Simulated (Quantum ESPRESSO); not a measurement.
## Strain and the band edges of Ca2Pb

What does a small strain do to the gap and valleys of Ca2Pb? The cell was relaxed beforehand at this level; its volume lies 2.9 % under that of the starting entry.

Main program and level: Quantum ESPRESSO 7.5; DFT PBEsol, scalar-relativistic, plane waves, PseudoDojo stringent norm-conserving pseudopotentials.

This is a report of a sequence of runs, with most program output left out.

**1. The starting structure**

The structure is cubic, space group Fm-3m (No. 225). Conventional cell: a = 7.528 Å, b = 7.528 Å, c = 7.528 Å, α = 90.00°, β = 90.00°, γ = 90.00°. Nearest to Ca lie 4 Pb at 3.26 Å. Nearest to Pb lie 8 Ca at 3.26 Å. Farther neighbours are not listed.

**2. Ground state**

The self-consistent density of the unstrained cell, on which its band runs build.

scf.in reads:

```
&CONTROL
  calculation = 'scf'
  prefix      = 'x'
  outdir      = './tmp'
  pseudo_dir  = './pseudo'
  tprnfor     = .true.
  tstress     = .true.
/
&SYSTEM
  ibrav       = 0
  nat         = 3
  ntyp        = 2
  ecutwfc     = 88.0
  occupations = 'fixed'
  nbnd        = 23
/
&ELECTRONS
  conv_thr         = 1.0d-12
  mixing_beta      = 0.7
  electron_maxstep = 100
/
ATOMIC_SPECIES
 Ca     40.0780  Ca.upf
 Pb    207.2000  Pb.upf
CELL_PARAMETERS angstrom
     0.000000000    3.764193452    3.764193452
     3.764193452    0.000000000    3.764193452
     3.764193452    3.764193452    0.000000000
ATOMIC_POSITIONS crystal
 Ca     0.750000000   0.750000000   0.750000000
 Ca     0.250000000   0.250000000   0.250000000
 Pb     0.000000000   0.000000000   0.000000000
K_POINTS automatic
 6 6 6 0 0 0
```

Run with:

```console
OMP_NUM_THREADS=1 mpirun -n 4 pw.x -nk 4 -in scf.in > scf.out
```

It took 17 s on 4 MPI ranks of Arm Neoverse V2, shared host; peak memory 0.15 GiB.

Numbers from this step:

- free energy: -7807.7163 eV
- energy per atom: -2602.5721 eV
- volume per atom: 35.56 Å³
- pressure: 0 GPa
- gap on the ground-state mesh: 0.6215 eV

At this level the gap is 0.62 eV on the k-mesh of the self-consistent run, which can miss the band edges.

**3. Effective masses**

The curvature is taken from levels at small steps around each extremum, in 13 directions and at two step lengths.

bands.in reads:

```
&CONTROL
  verbosity = 'high'
  calculation = 'bands'
  prefix      = 'x'
  outdir      = './tmp'
  pseudo_dir  = './pseudo'
/
&SYSTEM
  nbnd = 30
  ibrav       = 0
  nat         = 3
  ntyp        = 2
  ecutwfc     = 88.0
  occupations = 'fixed'
/
&ELECTRONS
  diago_full_acc = .true.
  diago_thr_init = 1.0d-9
  conv_thr         = 1.0d-12
  mixing_beta      = 0.7
  electron_maxstep = 100
/
ATOMIC_SPECIES
 Ca     40.0780  Ca.upf
 Pb    207.2000  Pb.upf
CELL_PARAMETERS angstrom
     0.000000000    3.764193452    3.764193452
     3.764193452    0.000000000    3.764193452
     3.764193452    3.764193452    0.000000000
ATOMIC_POSITIONS crystal
 Ca     0.750000000   0.750000000   0.750000000
 Ca     0.250000000   0.250000000   0.250000000
 Pb     0.000000000   0.000000000   0.000000000
K_POINTS crystal
 212
   0.000000000 -0.500000000 -0.500000000 1
   0.000000000 -0.476036400 -0.476036400 1
   0.023963600 -0.500000000 -0.476036400 1
   0.023963600 -0.476036400 -0.500000000 1
   0.016944824 -0.483055176 -0.466110352 1
  -0.016944824 -0.483055176 -0.500000000 1
   0.016944824 -0.466110352 -0.483055176 1
  -0.016944824 -0.500000000 -0.483055176 1
      [... 204 more points cut here ...]
```

Run with:

```console
OMP_NUM_THREADS=1 mpirun -n 4 pw.x -nk 4 -in bands.in > bands.out
```

The job ended after 2.6 min (4 MPI ranks; peak memory 0.1 GiB).

This step gave:

- gap: 0.6215 eV
- least direct gap at the extrema: 0.6786 eV

Principal masses from central differences at 0.008 and 0.03 1/Å; none where several bands meet, where no mass tensor could be fitted or where the gap at the point is too small for a parabola; 0.04 and 0.08 1/Å away from Γ, extrapolated to zero step, since the plane-wave count jumps with k; further search points (duplicates, points on the flank of a listed extremum, points without a mass tensor) are left out. Band extrema:

```csv
band,point,k1,k2,k3,valleys in the zone,degeneracy,E - E_VBM (eV),direct gap there (eV),m1 (m_e),m2 (m_e),m3 (m_e),DOS mass of one valley (m_e),conductivity mass (m_e),non-parabolicity (1/eV)
conduction,X,0,-0.5,-0.5,3,1,0.6215,0.6786,0.317,0.317,0.524,0.375,0.365,-
conduction,Γ,0,0,0,1,1,1.01,1.238,0.124,0.124,0.124,0.124,0.124,-
valence,L,0,0,-0.5,4,2,0,2.239,-,-,-,-,-,-
```

The refined gap is 0.622 eV, within a few meV of the value on the ground-state mesh. Spin–orbit coupling is left out, and with these heavy atoms it can move the edges and change the masses.

**4. Ground state of the strained cell: uniform, +1 %**

Uniform scaling of the cell gives the volume potentials and the stiffness against it.

The cell differs from the one that the last finished run ended in (a 5.323 → 5.377 Å, b 5.323 → 5.377 Å, c 5.323 → 5.377 Å).

Changes to scf.in since step 2:

```diff
@@ -17,3 +17,3 @@
 &ELECTRONS
-  conv_thr         = 1.0d-12
+  conv_thr         = 1.0d-10
   mixing_beta      = 0.7
@@ -25,5 +25,5 @@
 CELL_PARAMETERS angstrom
-     0.000000000    3.764193452    3.764193452
-     3.764193452    0.000000000    3.764193452
-     3.764193452    3.764193452    0.000000000
+     0.000000000    3.801835387    3.801835387
+     3.801835387    0.000000000    3.801835387
+     3.801835387    3.801835387    0.000000000
 ATOMIC_POSITIONS crystal
@@ -33,2 +33,2 @@
 K_POINTS automatic
- 6 6 6 0 0 0
+ 4 4 4 0 0 0
```

Run with:

```console
OMP_NUM_THREADS=1 mpirun -n 4 pw.x -nk 4 -in scf.in > scf.out
```

Elapsed: 8.7 s, on 4 MPI ranks; peak memory 0.22 GiB.

A gap read on the k-mesh alone can miss the band edges.

**5. Strained cell: uniform, +1 %**

The levels at the band extrema in this cell.

bands.in reads:

```
&CONTROL
  verbosity = 'high'
  calculation = 'bands'
  prefix      = 'x'
  outdir      = './tmp'
  pseudo_dir  = './pseudo'
/
&SYSTEM
  nbnd = 28
  ibrav       = 0
  nat         = 3
  ntyp        = 2
  ecutwfc     = 88.0
  occupations = 'fixed'
/
&ELECTRONS
  diago_full_acc = .true.
  diago_thr_init = 1.0d-9
  conv_thr         = 1.0d-10
  mixing_beta      = 0.7
  electron_maxstep = 100
/
ATOMIC_SPECIES
 Ca     40.0780  Ca.upf
 Pb    207.2000  Pb.upf
CELL_PARAMETERS angstrom
     0.000000000    3.801835387    3.801835387
     3.801835387    0.000000000    3.801835387
     3.801835387    3.801835387    0.000000000
ATOMIC_POSITIONS crystal
 Ca     0.750000000   0.750000000   0.750000000
 Ca     0.250000000   0.250000000   0.250000000
 Pb     0.000000000   0.000000000   0.000000000
K_POINTS crystal
 8
   0.000000000  0.500000000  0.500000000 1
   0.500000000  0.000000000  0.500000000 1
   0.500000000  0.500000000  0.000000000 1
   0.000000000  0.000000000  0.000000000 1
   0.000000000  0.500000000  0.000000000 1
   0.500000000  0.000000000  0.000000000 1
   0.000000000  0.000000000  0.500000000 1
   0.500000000  0.500000000  0.500000000 1
```

Run with:

```console
OMP_NUM_THREADS=1 mpirun -n 4 pw.x -nk 4 -in bands.in > bands.out
```

The job ended after 6.3 s (4 MPI ranks; peak memory 0.22 GiB).

From the highest filled level of the list; bands 1 to 21 are filled. Levels at the listed points:

```csv
k1,k2,k3,band 19 (eV),band 20 (eV),band 21 (eV),band 22 (eV),band 23 (eV),band 24 (eV)
0,0.5,0.5,-2.006,-0.0756,-0.0756,0.6214,1.534,2.282
0.5,0,0.5,-2.006,-0.0756,-0.0756,0.6214,1.534,2.282
0.5,0.5,0,-2.006,-0.0756,-0.0756,0.6214,1.534,2.282
0,0,0,-0.206,-0.206,-0.206,0.8933,1.878,1.878
0,0.5,0,-2.004,0,0,2.119,2.284,2.284
0.5,0,0,-2.004,0,0,2.119,2.284,2.284
0,0,0.5,-2.004,0,0,2.119,2.284,2.284
0.5,0.5,0.5,-2.004,0,0,2.119,2.284,2.284
```

**6. Ground state of the strained cell: uniform, -1 %**

The same strain reversed: the difference of the two runs gives the linear term.

The cell differs from the one that the last finished run ended in (a 5.377 → 5.270 Å, b 5.377 → 5.270 Å, c 5.377 → 5.270 Å).

Changes to scf.in since step 4:

```diff
@@ -25,5 +25,5 @@
 CELL_PARAMETERS angstrom
-     0.000000000    3.801835387    3.801835387
-     3.801835387    0.000000000    3.801835387
-     3.801835387    3.801835387    0.000000000
+     0.000000000    3.726551517    3.726551517
+     3.726551517    0.000000000    3.726551517
+     3.726551517    3.726551517    0.000000000
 ATOMIC_POSITIONS crystal
```

Run with:

```console
OMP_NUM_THREADS=1 mpirun -n 4 pw.x -nk 4 -in scf.in > scf.out
```

It took 8.2 s on 4 MPI ranks; peak memory 0.22 GiB.

The run ends at a pressure of 0.94 GPa.

**7. Strained cell: uniform, -1 %**

Changes to bands.in since step 5:

```diff
@@ -26,5 +26,5 @@
 CELL_PARAMETERS angstrom
-     0.000000000    3.801835387    3.801835387
-     3.801835387    0.000000000    3.801835387
-     3.801835387    3.801835387    0.000000000
+     0.000000000    3.726551517    3.726551517
+     3.726551517    0.000000000    3.726551517
+     3.726551517    3.726551517    0.000000000
 ATOMIC_POSITIONS crystal
```

Run with:

```console
OMP_NUM_THREADS=1 mpirun -n 4 pw.x -nk 4 -in bands.in > bands.out
```

Wall time 6.2 s (4 MPI ranks); peak memory 0.22 GiB; 24 s of CPU time.

From the highest filled level of the list; bands 1 to 21 are filled. Levels at the listed points:

```csv
k1,k2,k3,band 19 (eV),band 20 (eV),band 21 (eV),band 22 (eV),band 23 (eV),band 24 (eV)
0,0.5,0.5,-2.06,-0.0375,-0.0375,0.6004,1.635,2.325
0.5,0,0.5,-2.06,-0.0375,-0.0375,0.6004,1.635,2.325
0.5,0.5,0,-2.06,-0.0375,-0.0375,0.6004,1.635,2.325
0,0,0,-0.2555,-0.2555,-0.2555,1.118,1.909,1.909
0,0.5,0,-2.054,0,0,2.351,2.362,2.362
0.5,0,0,-2.054,0,0,2.351,2.362,2.362
0,0,0.5,-2.054,0,0,2.351,2.362,2.362
0.5,0.5,0.5,-2.054,0,0,2.351,2.362,2.362
```

**8. Ground state of the strained cell: along z, +1 %**

A stretch along z lowers the symmetry: it can split degenerate edges and shift valleys on the z axis against those on x and y.

The cell differs from the one that the last finished run ended in (a 5.270 → 5.350 Å, b 5.270 → 5.350 Å, c 5.270 → 5.323 Å, γ 60.0 → 59.7°).

Changes to scf.in since step 6:

```diff
@@ -25,5 +25,5 @@
 CELL_PARAMETERS angstrom
-     0.000000000    3.726551517    3.726551517
-     3.726551517    0.000000000    3.726551517
-     3.726551517    3.726551517    0.000000000
+     0.000000000    3.764193452    3.801835387
+     3.764193452    0.000000000    3.801835387
+     3.764193452    3.764193452    0.000000000
 ATOMIC_POSITIONS crystal
```

Run with:

```console
OMP_NUM_THREADS=1 mpirun -n 4 pw.x -nk 4 -in scf.in > scf.out
```

It took 14 s on 4 MPI ranks; peak memory 0.22 GiB.

The run ends at a pressure of -0.35 GPa.

**9. Strained cell: along z, +1 %**

Changes to bands.in since step 7:

```diff
@@ -26,5 +26,5 @@
 CELL_PARAMETERS angstrom
-     0.000000000    3.726551517    3.726551517
-     3.726551517    0.000000000    3.726551517
-     3.726551517    3.726551517    0.000000000
+     0.000000000    3.764193452    3.801835387
+     3.764193452    0.000000000    3.801835387
+     3.764193452    3.764193452    0.000000000
 ATOMIC_POSITIONS crystal
```

Run with:

```console
OMP_NUM_THREADS=1 mpirun -n 4 pw.x -nk 4 -in bands.in > bands.out
```

The job ended after 7 s (4 MPI ranks; peak memory 0.22 GiB; 28 s of CPU time).

From the highest filled level of the list; bands 1 to 21 are filled. Levels at the listed points:

```csv
k1,k2,k3,band 19 (eV),band 20 (eV),band 21 (eV),band 22 (eV),band 23 (eV),band 24 (eV)
0,0.5,0.5,-2.03,-0.1062,-0.0907,0.5982,1.525,2.285
0.5,0,0.5,-2.03,-0.1062,-0.0907,0.5982,1.525,2.285
0.5,0.5,0,-2.075,-0.0573,-0.0573,0.5848,1.589,2.256
0,0,0,-0.2637,-0.2322,-0.2322,0.9445,1.867,1.869
0,0.5,0,-2.042,-0.0421,0,2.164,2.284,2.302
0.5,0,0,-2.042,-0.0421,0,2.164,2.284,2.302
0,0,0.5,-2.042,-0.0421,0,2.164,2.284,2.302
0.5,0.5,0.5,-2.042,-0.0421,0,2.164,2.284,2.302
```

**10. Ground state of the strained cell: along z, -1 %**

The cell differs from the one that the last finished run ended in (a 5.350 → 5.297 Å, b 5.350 → 5.297 Å, α 60.2 → 59.8°, β 60.2 → 59.8°, γ 59.7 → 60.3°).

Changes to scf.in since step 8:

```diff
@@ -25,4 +25,4 @@
 CELL_PARAMETERS angstrom
-     0.000000000    3.764193452    3.801835387
-     3.764193452    0.000000000    3.801835387
+     0.000000000    3.764193452    3.726551517
+     3.764193452    0.000000000    3.726551517
      3.764193452    3.764193452    0.000000000
```

Run with:

```console
OMP_NUM_THREADS=1 mpirun -n 4 pw.x -nk 4 -in scf.in > scf.out
```

Run time: 15 s. Hardware: 4 MPI ranks; peak memory 0.22 GiB.

The run ends at a pressure of 0.27 GPa.

**11. Strained cell: along z, -1 %**

Changes to bands.in since step 9:

```diff
@@ -26,4 +26,4 @@
 CELL_PARAMETERS angstrom
-     0.000000000    3.764193452    3.801835387
-     3.764193452    0.000000000    3.801835387
+     0.000000000    3.764193452    3.726551517
+     3.764193452    0.000000000    3.726551517
      3.764193452    3.764193452    0.000000000
```

Run with:

```console
OMP_NUM_THREADS=1 mpirun -n 4 pw.x -nk 4 -in bands.in > bands.out
```

Run time: 7 s. Hardware: 4 MPI ranks; peak memory 0.22 GiB; 28 s of CPU time.

From the highest filled level of the list; bands 1 to 21 are filled. Levels at the listed points:

```csv
k1,k2,k3,band 19 (eV),band 20 (eV),band 21 (eV),band 22 (eV),band 23 (eV),band 24 (eV)
0,0.5,0.5,-2.078,-0.0657,-0.0507,0.5818,1.601,2.279
0.5,0,0.5,-2.078,-0.0657,-0.0507,0.5818,1.601,2.279
0.5,0.5,0,-2.033,-0.1003,-0.1003,0.5961,1.537,2.31
0,0,0,-0.27,-0.27,-0.2381,1.019,1.876,1.88
0,0.5,0,-2.059,-0.0425,0,2.24,2.3,2.34
0.5,0,0,-2.059,-0.0425,0,2.24,2.3,2.34
0,0,0.5,-2.059,-0.0425,0,2.24,2.3,2.34
0.5,0.5,0.5,-2.059,-0.0425,0,2.24,2.3,2.34
```

**12. Ground state of the strained cell: shear along [111], +1 %**

A shear along [111] gives the trigonal potential and C44. The ions follow it, since the sublattices can shift against each other.

The cell differs from the one that the last finished run ended in (a 5.297 → 5.377 Å, b 5.297 → 5.377 Å, c 5.323 → 5.377 Å, α 59.8 → 58.7°, β 59.8 → 58.7°, γ 60.3 → 58.7°).

relax.in reads:

```
&CONTROL
  calculation   = 'relax'
  prefix        = 'x'
  outdir        = './tmp'
  pseudo_dir    = './pseudo'
  tprnfor       = .true.
  tstress       = .true.
  forc_conv_thr = 1.5d-04
  etot_conv_thr = 1.0d-06
  nstep         = 40
/
&SYSTEM
  ibrav       = 0
  nat         = 3
  ntyp        = 2
  ecutwfc     = 88.0
  occupations = 'fixed'
  nbnd        = 23
/
&ELECTRONS
  conv_thr         = 1.0d-10
  mixing_beta      = 0.7
  electron_maxstep = 100
/
&IONS
/
ATOMIC_SPECIES
 Ca     40.0780  Ca.upf
 Pb    207.2000  Pb.upf
CELL_PARAMETERS angstrom
     0.075283869    3.801835387    3.801835387
     3.801835387    0.075283869    3.801835387
     3.801835387    3.801835387    0.075283869
ATOMIC_POSITIONS crystal
 Ca     0.750000000   0.750000000   0.750000000
 Ca     0.250000000   0.250000000   0.250000000
 Pb     0.000000000   0.000000000   0.000000000
K_POINTS automatic
 4 4 4 0 0 0
```

Run with:

```console
OMP_NUM_THREADS=1 mpirun -n 4 pw.x -nk 4 -in relax.in > relax.out
```

The job ended after 80 s (4 MPI ranks; peak memory 0.22 GiB).

The relaxation ends 0.2 meV an atom lower, with a largest force of 5.8e-5 eV/Å.

**13. Strained cell: shear along [111], +1 %**

Changes to bands.in since step 11:

```diff
@@ -2,6 +2,6 @@
   verbosity = 'high'
-  calculation = 'bands'
-  prefix      = 'x'
-  outdir      = './tmp'
-  pseudo_dir  = './pseudo'
+  calculation   = 'bands'
+  prefix        = 'x'
+  outdir        = './tmp'
+  pseudo_dir    = './pseudo'
 /
@@ -26,8 +26,8 @@
 CELL_PARAMETERS angstrom
-     0.000000000    3.764193452    3.726551517
-     3.764193452    0.000000000    3.726551517
-     3.764193452    3.764193452    0.000000000
+     0.075283869    3.801835387    3.801835387
+     3.801835387    0.075283869    3.801835387
+     3.801835387    3.801835387    0.075283869
 ATOMIC_POSITIONS crystal
- Ca     0.750000000   0.750000000   0.750000000
- Ca     0.250000000   0.250000000   0.250000000
+ Ca     0.750965307   0.750965307   0.750965307
+ Ca     0.249034693   0.249034693   0.249034693
  Pb     0.000000000   0.000000000   0.000000000
```

Run with:

```console
OMP_NUM_THREADS=1 mpirun -n 4 pw.x -nk 4 -in bands.in > bands.out
```

The job ended after 7.1 s (4 MPI ranks; peak memory 0.22 GiB).

From the highest filled level of the list; bands 1 to 21 are filled. Levels at the listed points:

```csv
k1,k2,k3,band 19 (eV),band 20 (eV),band 21 (eV),band 22 (eV),band 23 (eV),band 24 (eV)
0,0.5,0.5,-2.088,-0.1719,-0.0535,0.5531,1.529,2.248
0.5,0,0.5,-2.088,-0.1719,-0.0535,0.5531,1.529,2.248
0.5,0.5,0,-2.088,-0.1719,-0.0535,0.5531,1.529,2.248
0,0,0,-0.3601,-0.2465,-0.2465,0.9407,1.841,1.841
0,0.5,0,-2.063,-0.1022,-0.0419,2.112,2.235,2.304
0.5,0,0,-2.063,-0.1022,-0.0419,2.112,2.235,2.304
0,0,0.5,-2.063,-0.1022,-0.0419,2.112,2.235,2.304
0.5,0.5,0.5,-2.151,0,0,2.23,2.329,2.329
```

(Continued in part 2 of 2.)

[Launcher and loader lines and one remark on files are left out of these logs.]

[Logs are printed without paths, hosts, clocks, repeated set-up lines and the standing remarks that a program may print on its own settings, such as how far it seeks lower states.]

[Hosts, paths, dates, database ids (printed as entryN), source tags and the programs' standing remarks are cut or masked in the printed files.]
